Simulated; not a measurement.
**The substitutional impurity Co_C in C (Fd-3m) at charge 0**

How does the lattice of C (Fd-3m) respond to Co_C at charge 0, and which states lie at the filling edge? The model is a cell of 128 host atoms with 1 C taken out and 1 Co put in.

Program: an electronic-structure code. Level of theory: plane-wave PAW DFT, PBEsol; relaxation and single points of a defect supercell. Results are calculated unless marked as measured.

## 1. The starting structure

The cell holds 128 atoms: 127 C and 1 Co. Its edges and angles: a = 10.052 Å, b = 10.052 Å, c = 10.052 Å, α = 60.0°, β = 60.0°, γ = 60.0°. It derives from C (space group Fd-3m). Nearest the centre at fractional (0.500, 0.500, 0.500): Co85 at 0.00 Å, C86 at 1.54 Å, C54 at 1.54 Å, C78 at 1.54 Å, C84 at 1.54 Å, C53 at 2.51 Å, C55 at 2.51 Å, C83 at 2.51 Å.

Known beforehand: the electronic dielectric constant, 5.87, and the static one, 5.87, from a response run on this crystal (DFPT, PBEsol) at that run's own cell.

The cell's shortest repeat is 10.1 Å.

Spin is on, and the cell's moment is fixed at 1 μB.

## 2. Relaxing the atoms, PBEsol

Each atom starts 0.05 Å or so off its site in a random direction: a symmetric start keeps its symmetry, and would miss off-centre moves and Jahn–Teller distortions. Forces are taken at one point at (¼, ¼, ¼). The electron count is odd, so at least one spin is unpaired; this run locks the moment at 1 μB.

Input file q0_M1.relax/input.yaml:

```yaml
crystal:
  lattice:
    - [0.0, 1.77688093, 1.77688093]
    - [1.77688093, 0.0, 1.77688093]
    - [1.77688093, 1.77688093, 0.0]
  atoms:
    - { symbol: C, position: [0.0, 0.0, 0.0] }
    - { symbol: C, position: [0.25, 0.25, 0.25] }
  supercell: [4, 4, 4]
  defects: [{ substitution: { at: 84, symbol: Co } }]
basis:
  ecutwfc: 420
  xc_grid: 2
hamiltonian:
  xc: pbesol
  pseudopotentials: { kind: paw, paw: { folder: soft_1 }, xc_functional: pbe }
kpoints:
  mp_grid: { grid: [1, 1, 1], shift: [0.25, 0.25, 0.25] }
magnetization:
  spin_polarized: true
  initial_magnetization: 1
  spin_locking: { lock_magnetization: hard }
scf:
  occupations: { method: fixed }
  max_iter: 80
output:
  forces: true
  charged_corrections: { epsilon: 5.87, static_epsilon: 5.87 }
relax:
  f_tol: 0.02
  max_steps: 80
  random_displacement: { amplitude: 0.05, seed: 9495 }
checkpoint:
  write: "../q0_M1.relax.run"
  compress: false
  write_wavefunctions: true
  write_every: 100000
```

Started as:

```sh
$ dft run input.yaml --threads 4 --pin off --max-ram 15073MiB --backend cpu --events-out ev --progress --plain --runs-dir out
```

Numbers of over 12 decimals in the logs are rounded to 6 here.

What it wrote:

```text
[... repeated set-up lines and file paths are left out, and long positions are rounded to six places ...]
Engine: dft, aarch64-unknown-linux-gnu
Pseudopotentials: kind: paw
Pseudopotential: C, paw, valence charge 4, recommended cutoff 420 eV (normal), soft_1/C.paw
Pseudopotential: Co, paw, valence charge 17, recommended cutoff 420 eV (normal), soft_1/Co.paw
Functional definition: PBEsol
  exchange = pbesol_x
  correlation = pbesol_c
Crystal: 128 atoms, lattice volume = 718.100 Å³
Basis set: ecut = 420 eV, 14163 PW (Γ), exchange–correlation on 144×144×144 points (8 copies of the dense FFT grid, shifted against one another)
Bands: 391, of which v1, the nominal top of the filled ones, is band 263 counted from 1 (262 counted from 0)
Symmetry: 1 space group operations
k-points: 1
Non-local potential: C, projectors of the file, l = 0: 2, l = 1: 2, l = 2: 1
Non-local potential: Co, projectors of the file, l = 0: 3, l = 1: 2, l = 2: 3, l = 3: 1
PAW form: soft (Blöchl's): semilocal exchange-correlation on the pseudo side does not see the compensation charge
PAW frozen core: C, regenerated for the run's functional, and the local potential with it (the file was generated under x = pbe(κ = 0.804, μ = 0.219515), c = pbe(β = 0.066725))
PAW frozen core: Co, regenerated for the run's functional, and the local potential with it (the file was generated under x = pbe(κ = 0.804, μ = 0.219515), c = pbe(β = 0.066725))
PAW one-centre angular grid: C, 110 points (default); XC on 64 Gauss nodes
PAW one-centre angular grid: Co, 590 points (default); XC on 64 Gauss nodes
Initial density: superposition of atomic densities (chi_scale 0.1, normalization cell, long waves kept (reshape's long-wave potential 0.37 eV rms))
Starting moments: Σ|m| = 1 μB on 128 of 128 sites
Initial wavefunctions: pseudopotential atomic-orbital guess
Functional: x = pbesol(κ = 0.804, μ = 0.123457), c = pbesol(β = 0.046)
SCF iter   1: F=—  HF=-36450.153824 eV  |F-HF|=—  |Δ(HF+E_count)|=         —  Δρ=8.84e-2 (↑8.84e-2 ↓8.66e-2)  dr2=2.48e2  dr2_m=2.12e-2  M=1.000 μB ∫|m|=1.000 μB  β_m=0.30  ethr=3.10e-3  ⟨swp⟩=5.0  Hψ=2606  notcnv=0  defer=252
preconditioner: auto → Resta (q_TF=auto, 2.590 Å⁻¹)  ε∞=4.4  [insulator: Δε(μ)=0.241 eV  Ē_g=17.135 eV  n_scr=180 (ndim 8)  ℏωp=31.5 eV  f_vac=0.000  ε∞_Penn≈4.4]
spin=Collinear: Resta preconditioning applied to the charge; magnetization (m = ρ↑ − ρ↓) channel mixes plain (no charge-response kernel on spin).
SCF iter   2: F=—  HF=-36421.698831 eV  |F-HF|=—  |Δ(HF+E_count)|=    2.85e1  Δρ=6.23e-2 (↑5.79e-2 ↓6.23e-2)  dr2=6.83e1  dr2_m=1.94e-1  M=1.000 μB ∫|m|=1.010 μB  β_m=0.33  ethr=3.10e-3  ⟨swp⟩=4.0  Hψ=1347  notcnv=0  defer=252
SCF iter   3: F=—  HF=-36408.973549 eV  |F-HF|=—  |Δ(HF+E_count)|=    1.27e1  Δρ=4.05e-2 (↑4.05e-2 ↓3.86e-2)  dr2=3.53e1  dr2_m=7.04e-2  M=1.000 μB ∫|m|=1.014 μB  β_m=0.42  ethr=3.10e-3  ⟨swp⟩=5.0  Hψ=1339  notcnv=0  defer=253
SCF iter   4: F=—  HF=-36397.876732 eV  |F-HF|=—  |Δ(HF+E_count)|=    1.11e1  Δρ=8.40e-3 (↑7.92e-3 ↓8.40e-3)  dr2=1.49e0  dr2_m=3.00e-3  M=1.000 μB ∫|m|=1.053 μB  β_m=0.43  ethr=3.10e-3  ⟨swp⟩=3.0  Hψ=1323  notcnv=0  defer=253
SCF iter   5: F=—  HF=-36397.601651 eV  |F-HF|=—  |Δ(HF+E_count)|=   2.75e-1  Δρ=3.43e-3 (↑3.35e-3 ↓3.43e-3)  dr2=1.69e-1  dr2_m=1.03e-3  M=1.000 μB ∫|m|=1.066 μB  β_m=0.71  ethr=2.83e-4  ⟨swp⟩=4.0  Hψ=1064  notcnv=0  defer=253
SCF iter   6: F=—  HF=-36397.711195 eV  |F-HF|=—  |Δ(HF+E_count)|=   1.10e-1  Δρ=9.68e-4 (↑8.93e-4 ↓9.68e-4)  dr2=3.09e-2  dr2_m=9.05e-5  M=1.000 μB ∫|m|=1.069 μB  β_m=0.70  ethr=3.23e-5  ⟨swp⟩=3.0  Hψ=1067  notcnv=0  defer=253
SCF iter   7: F=—  HF=-36397.708241 eV  |F-HF|=—  |Δ(HF+E_count)|=   2.95e-3  Δρ=3.22e-4 (↑3.22e-4 ↓2.76e-4)  dr2=3.24e-3  dr2_m=3.24e-5  M=1.000 μB ∫|m|=1.070 μB  β_m=0.76  ethr=5.89e-6  ⟨swp⟩=2.0  Hψ=1327  notcnv=0  defer=253
SCF iter   8: F=—  HF=-36397.707183 eV  |F-HF|=—  |Δ(HF+E_count)|=   1.06e-3  Δρ=1.69e-4 (↑1.69e-4 ↓1.42e-4)  dr2=6.02e-4  dr2_m=9.06e-6  M=1.000 μB ∫|m|=1.070 μB  β_m=0.88  ethr=6.18e-7  ⟨swp⟩=2.0  Hψ=820  notcnv=0  defer=253
SCF iter   9: F=—  HF=-36397.707114 eV  |F-HF|=—  |Δ(HF+E_count)|=   6.84e-5  Δρ=3.40e-5 (↑2.58e-5 ↓3.40e-5)  dr2=5.53e-5  dr2_m=1.29e-6  M=1.000 μB ∫|m|=1.071 μB  β_m=0.84  ethr=1.15e-7  ⟨swp⟩=2.0  Hψ=1061  notcnv=0  defer=253
SCF iter  10: F=—  HF=-36397.707105 eV  |F-HF|=—  |Δ(HF+E_count)|=   9.51e-6  Δρ=2.46e-5 (↑2.07e-5 ↓2.46e-5)  dr2=1.11e-5  dr2_m=9.42e-8  M=1.000 μB ∫|m|=1.071 μB  β_m=0.85  ethr=1.90e-9  ⟨swp⟩=4.0  Hψ=1929  notcnv=0
SCF iter  11: F=-36397.707103 eV  HF=-36397.707104 eV  |F-HF|=5.80e-7  |Δ(HF+E_count)|=   1.27e-6  Δρ=5.89e-6 (↑4.70e-6 ↓5.89e-6)  dr2=6.69e-7  dr2_m=4.84e-9  M=1.000 μB ∫|m|=1.071 μB  ethr=1.90e-9  ⟨swp⟩=3.0  Hψ=1572  notcnv=0
SCF 1 converged in 11 iterations: F = -36397.707103 eV  dr2 = 6.69e-7
  greatest PAW one-centre occupation: 1.006 electrons in one spin orbital (limit 2), on the Co atom at site 84 (counted from 0), in its partial waves of l = 1
relax step   1: F+E_penalty+E_count = -36397.70710307 eV  Δ(F+E_penalty+E_count) = +0.000e0 eV  max|allowed force component| = 1.031e1 eV/Å  Δτ_max = 0.0000 Å  (11 SCF iters, dr2 threshold 1.00e-5 eV, accepted)
[... the SCF cycles and remarks between the steps are left out from here to the last step ...]
relax step   2: F+E_penalty+E_count = -36406.82956951 eV  Δ(F+E_penalty+E_count) = -9.122e0 eV  max|allowed force component| = 5.074e0 eV/Å  Δτ_max = 0.1087 Å  (7 SCF iters, dr2 threshold 1.00e-4 eV, accepted)
relax step   3: F+E_penalty+E_count = -36409.25798253 eV  Δ(F+E_penalty+E_count) = -2.428e0 eV  max|allowed force component| = 1.945e0 eV/Å  Δτ_max = 0.2000 Å  (7 SCF iters, dr2 threshold 1.00e-4 eV, accepted)
relax step   4: F+E_penalty+E_count = -36409.34821240 eV  Δ(F+E_penalty+E_count) = -9.023e-2 eV  max|allowed force component| = 1.089e0 eV/Å  Δτ_max = 0.1204 Å  (8 SCF iters, dr2 threshold 1.00e-4 eV, accepted)
relax step   5: F+E_penalty+E_count = -36409.41318075 eV  Δ(F+E_penalty+E_count) = -6.497e-2 eV  max|allowed force component| = 5.409e-1 eV/Å  Δτ_max = 0.0808 Å  (7 SCF iters, dr2 threshold 1.00e-4 eV, accepted)
relax step   6: F+E_penalty+E_count = -36409.45367744 eV  Δ(F+E_penalty+E_count) = -4.050e-2 eV  max|allowed force component| = 7.039e-2 eV/Å  Δτ_max = 0.0252 Å  (5 SCF iters, dr2 threshold 7.22e-5 eV, accepted)
relax step   7: F+E_penalty+E_count = -36409.45459878 eV  Δ(F+E_penalty+E_count) = -9.213e-4 eV  max|allowed force component| = 5.863e-2 eV/Å  Δτ_max = 0.0030 Å  (7 SCF iters, accepted)
relax step   8: F+E_penalty+E_count = -36409.45197258 eV  Δ(F+E_penalty+E_count) = +2.626e-3 eV  max|allowed force component| = 2.214e-1 eV/Å  Δτ_max = 0.0293 Å  (9 SCF iters, rejected (line search))
relax step   9: F+E_penalty+E_count = -36409.45585982 eV  Δ(F+E_penalty+E_count) = -1.261e-3 eV  max|allowed force component| = 3.658e-2 eV/Å  Δτ_max = 0.0132 Å  (8 SCF iters, accepted)
relax step  10: F+E_penalty+E_count = -36409.45599328 eV  Δ(F+E_penalty+E_count) = -1.335e-4 eV  max|allowed force component| = 3.964e-2 eV/Å  Δτ_max = 0.0048 Å  (6 SCF iters, dr2 threshold 5.21e-7 eV, accepted)
relax step  11: F+E_penalty+E_count = -36409.41233413 eV  Δ(F+E_penalty+E_count) = +4.366e-2 eV  max|allowed force component| = 6.772e-1 eV/Å  Δτ_max = 0.0422 Å  (8 SCF iters, dr2 threshold 6.12e-7 eV, rejected (line search))
SCF iter   1: F=—  HF=-36409.466806 eV  |F-HF|=—  |Δ(HF+E_count)|=         —  Δρ=2.05e-3 (↑2.05e-3 ↓1.60e-3)  dr2=4.13e-2  dr2_m=4.25e-3  M=1.000 μB ∫|m|=1.107 μB  β_m=0.30  ethr=7.52e-5  ⟨swp⟩=5.0  Hψ=1745  notcnv=0  defer=253
SCF iter   2: F=—  HF=-36409.459904 eV  |F-HF|=—  |Δ(HF+E_count)|=   6.90e-3  Δρ=1.43e-3 (↑1.43e-3 ↓1.05e-3)  dr2=1.62e-2  dr2_m=2.20e-3  M=1.000 μB ∫|m|=1.108 μB  β_m=0.54  ethr=7.87e-6  ⟨swp⟩=2.5  Hψ=848  notcnv=0  defer=252
SCF iter   3: F=—  HF=-36409.460296 eV  |F-HF|=—  |Δ(HF+E_count)|=   3.92e-4  Δρ=1.47e-3 (↑1.10e-3 ↓1.47e-3)  dr2=3.64e-2  dr2_m=4.60e-4  M=1.000 μB ∫|m|=1.108 μB  β_m=0.38  ethr=3.08e-6  ⟨swp⟩=3.0  Hψ=1109  notcnv=0  defer=252
SCF iter   4: F=—  HF=-36409.456742 eV  |F-HF|=—  |Δ(HF+E_count)|=   3.55e-3  Δρ=2.79e-4 (↑2.79e-4 ↓2.05e-4)  dr2=6.50e-4  dr2_m=1.21e-4  M=1.000 μB ∫|m|=1.109 μB  β_m=0.53  ethr=3.08e-6  ⟨swp⟩=3.0  Hψ=1083  notcnv=0  defer=253
SCF iter   5: F=—  HF=-36409.456759 eV  |F-HF|=—  |Δ(HF+E_count)|=   1.70e-5  Δρ=4.86e-5 (↑4.86e-5 ↓3.88e-5)  dr2=2.33e-5  dr2_m=4.01e-6  M=1.000 μB ∫|m|=1.109 μB  β_m=0.60  ethr=1.24e-7  ⟨swp⟩=2.0  Hψ=1327  notcnv=0  defer=241
SCF iter   6: F=—  HF=-36409.456057 eV  |F-HF|=—  |Δ(HF+E_count)|=   7.03e-4  Δρ=1.45e-5 (↑1.45e-5 ↓1.29e-5)  dr2=1.91e-6  dr2_m=5.05e-7  M=1.000 μB ∫|m|=1.109 μB  β_m=0.75  ethr=4.44e-9  ⟨swp⟩=2.0  Hψ=1067  notcnv=0  defer=240
iter 7 did not close the SCF: its close was put off for a magnetic moment that had not settled (scf_convergence_deferred on its scf_iter line)
SCF iter   7: F=-36409.456057 eV  HF=-36409.456057 eV  |F-HF|=5.75e-9  |Δ(HF+E_count)|=   3.53e-7  Δρ=2.81e-6 (↑2.81e-6 ↓2.37e-6)  dr2=8.56e-8  dr2_m=1.68e-8  M=1.000 μB ∫|m|=1.109 μB  β_m=0.80  ethr=1.90e-11  ⟨swp⟩=3.0  Hψ=2453  notcnv=0
iter 8 did not close the SCF: its close was put off for a magnetic moment that had not settled (scf_convergence_deferred on its scf_iter line)
SCF iter   8: F=-36409.456057 eV  HF=-36409.456057 eV  |F-HF|=1.09e-9  |Δ(HF+E_count)|=   2.30e-8  Δρ=7.60e-7 (↑7.60e-7 ↓7.26e-7)  dr2=5.64e-9  dr2_m=1.64e-9  M=1.000 μB ∫|m|=1.109 μB  β_m=0.86  ethr=1.63e-11  ⟨swp⟩=1.5  Hψ=1859  notcnv=0
SCF iter   9: F=-36409.456057 eV  HF=-36409.456057 eV  |F-HF|=1.73e-9  |Δ(HF+E_count)|=   1.46e-9  Δρ=4.73e-7 (↑1.94e-7 ↓4.73e-7)  dr2=2.16e-9  dr2_m=2.26e-10  M=1.000 μB ∫|m|=1.109 μB  ethr=1.07e-12  ⟨swp⟩=1.0  Hψ=1859  notcnv=0
SCF 12 converged in 9 iterations: F = -36409.456057 eV  dr2 = 2.16e-9
relax step  12: F+E_penalty+E_count = -36409.45605698 eV  Δ(F+E_penalty+E_count) = -6.370e-5 eV  max|allowed force component| = 1.800e-2 eV/Å  Δτ_max = 0.0017 Å  (9 SCF iters, accepted)
NSCF: frozen V_eff on 1 k-points
the band table was solved once a step of the walk had ended and its energy, with any forces and stress, was formed, with the checks that follow a solve (3355 applications of the Hamiltonian). They found nothing against the state; [...]
SCF converged after 9 iterations
Stability checked in part: among states of this total moment the steps that led to this state did not find it unstable. No probe was made; neither looks for a lower state of another moment (fixed_total_moment; see scf.lower_state_search)
Magnetization: 1.0000 μB (263.0000 up, 262.0000 down)
Absolute magnetization: 1.1136 μB (∫|ρ↑−ρ↓|, with the PAW one-centre terms)
Spin contamination: 0.0024 ħ² per cell (⟨S²⟩ above its minimum at these occupations)
Per-site moments (μB) at R_I (Å): [(-8.214518981123794e-6, 0.634365), (0.000110616, 0.634287), (9.346234073402558e-5, 0.634181), [... 125 left out ...]
Free energy (F): -36409.456057 eV
Harris-Foulkes:  -36409.456057 eV  (|F-HF|=1.73e-9)
Internal energy: -36409.456057 eV  (E = F + TS)
E sigma→0 (E₀):  -36409.456057 eV
Fermi energy:    15.828560 (↑ 15.828560, ↓ 13.507425) eV
--- Per-component energies (eV) ---
  E_band       = 2037.176571
  E_kinetic    = 11767.944856
  E_local      = -11151.426812  (includes V_loc(G=0)·N_el)
  E_nonlocal   = 3367.926534
  E_hartree    = 3606.580184
  E_xc         = -6128.584377
  E_vxc        = -7598.290459  (∫ρ·V_xc dr)
  E_paw        = -13751.116695  (= ΣΔE_a)
  E_vpaw       = -1562.137272  (= ΣTr[D̂ρ^β])
  E_aug_tail   = 0.002592  (compensation charges beyond the density's cutoff)
  E_ewald      = -24123.650522
  E_core_change = 2.868181  (= ΣΔE_core)
  E_smearing   = -0.000000  (= −TS)
  E_closure    = 0.000000  (closes the sum)
  Σ components = -36409.456057   (vs F -36409.456057, Δ=0.00e0)
--- Forces (eV/Å), atoms counted from 1 ---
  atom   1  C      0.00106886     0.00099807     0.00078911
  atom   2  C      0.00008987     0.00026623     0.00008309
  [... 50 atoms left out ...]
  atom  53  C      0.00100037    -0.00567804    -0.00356970
  atom  54  C      0.00133020    -0.00897196    -0.00266693
  atom  55  C      0.00421256    -0.00176158    -0.00229587
  [... 5 atoms left out ...]
  atom  61  C      0.00115657    -0.00105721    -0.00241487
  [... 16 atoms left out ...]
  atom  78  C     -0.00896737     0.01161594    -0.00662517
  atom  79  C     -0.00374427     0.00574057    -0.00484633
  [... 4 atoms left out ...]
  atom  84  C      0.00842487     0.00292003    -0.00445440
  atom  85  Co     0.00079067    -0.01598212     0.01799718
  atom  86  C     -0.00241662     0.00494036     0.00442464
  atom  87  C      0.00381100     0.00174165     0.00153948
  [... 41 atoms left out ...]
  max |Σ_I F_I| component: 2.74e-5 eV/Å
--- Band table (eV) ---
  k-point 0 ↑: bands = ["-80.2621", "-43.8044", "-43.8023", "-43.7856", [... 383 left out ...] "24.5080", "24.6659", "24.6659", "24.6860"]
  k-point 0 ↓: bands = ["-79.8223", "-43.4959", "-43.4917", "-43.1142", [... 383 left out ...] "24.5126", "24.6703", "24.6704", "24.6886"]
--- Relaxed structure (12 steps of the walk, 10 accepted, 0 SCFs on fresh bases) ---
  F+E_penalty+E_count = -36409.45605698 eV   max|allowed force component| = 1.800e-2 eV/Å
  atoms:
    - { symbol: C, position: [-0.000157, 0.000170, 0.000227] }
    - { symbol: C, position: [0.062394, 0.062716, 0.062776] }
    [... 50 atoms left out ...]
    - { symbol: C, position: [0.246324, 0.500255, 0.500338] }
    - { symbol: C, position: [0.291838, 0.567868, 0.567978] }
    - { symbol: C, position: [0.248108, 0.500026, 0.751720] }
    [... 5 atoms left out ...]
    - { symbol: C, position: [0.248121, 0.751638, 0.500102] }
    [... 16 atoms left out ...]
    - { symbol: C, position: [0.567548, 0.291997, 0.567923] }
    - { symbol: C, position: [0.499689, 0.248438, 0.751685] }
    [... 4 atoms left out ...]
    - { symbol: C, position: [0.567595, 0.567855, 0.292115] }
    - { symbol: Co, position: [0.503263, 0.503289, 0.503579] }
    - { symbol: C, position: [0.573589, 0.574102, 0.574082] }
    - { symbol: C, position: [0.501155, 0.501526, 0.753777] }
    [... 41 atoms left out ...]
```

Wall time 7.5 min (4 threads of Arm Neoverse V1, shared host); peak memory 3.4 GiB; 29 min of CPU time.

Step by step:

| step | energy less that of the first step (eV) | largest force component (eV/Å) |
| --- | --- | --- |
| 1 | 0.0000 | 10.3057 |
| 2 | -9.1225 | 5.0741 |
| 3 | -11.5509 | 1.9446 |
| 4 | -11.6411 | 1.0886 |
| 5 | -11.7061 | 0.5409 |
| 6 | -11.7466 | 0.0704 |
| 7 | -11.7475 | 0.0586 |
| 8 | -11.7449 | 0.2214 |
| 9 | -11.7488 | 0.0366 |
| 10 | -11.7489 | 0.0396 |
| 11 | -11.7052 | 0.6772 |
| 12 | -11.7490 | 0.0180 |

Relaxation steps 8, 11 were tried and not accepted.

The atoms that moved most (Å, from the sites as typed, ahead of the random displacement, the mean shift of all atoms taken out):

| atom | dx | dy | dz | length |
| --- | --- | --- | --- | --- |
| C86 | 0.160 | 0.159 | 0.160 | 0.277 |
| C78 | -0.112 | 0.072 | -0.111 | 0.174 |
| C84 | -0.111 | -0.111 | 0.073 | 0.173 |
| C54 | 0.073 | -0.110 | -0.110 | 0.172 |
| Co85 | 0.044 | 0.047 | 0.045 | 0.078 |
| C93 | 0.033 | 0.017 | 0.033 | 0.050 |
| C87 | 0.033 | 0.033 | 0.017 | 0.050 |
| C117 | 0.018 | 0.033 | 0.033 | 0.050 |

The largest force component ends at 0.0180 eV/Å, within the tolerance of 0.02 eV/Å. The energy fell by 11.75 eV, counted from the randomly displaced start.

Neighbours of Co85 at the end:

```
atom  distance (Å)
 C86         1.737
 C78         1.737
 C54         1.738
 C84         1.739
C117         2.495
 C87         2.496
 C93         2.497
C109         2.529
 C79         2.529
C115         2.530
 C55         2.531
 C91         2.532
 C61         2.532
```

(Continued in part 2 of 2.)

[Logs are printed without paths, hosts, clocks, repeated set-up lines and the standing remarks that a program may print on its own settings, such as how far it seeks lower states.]

[Hosts, paths, dates, database ids (printed as entryN), source tags and the programs' standing remarks are cut or masked in the printed files.]

[A defect's name tells the site on which it was built; relaxed atoms can leave that site.]

[For some hosts the program warned that the k-mesh of the response run may be too coarse for force constants and the static dielectric constant; such warnings are not shown here.]
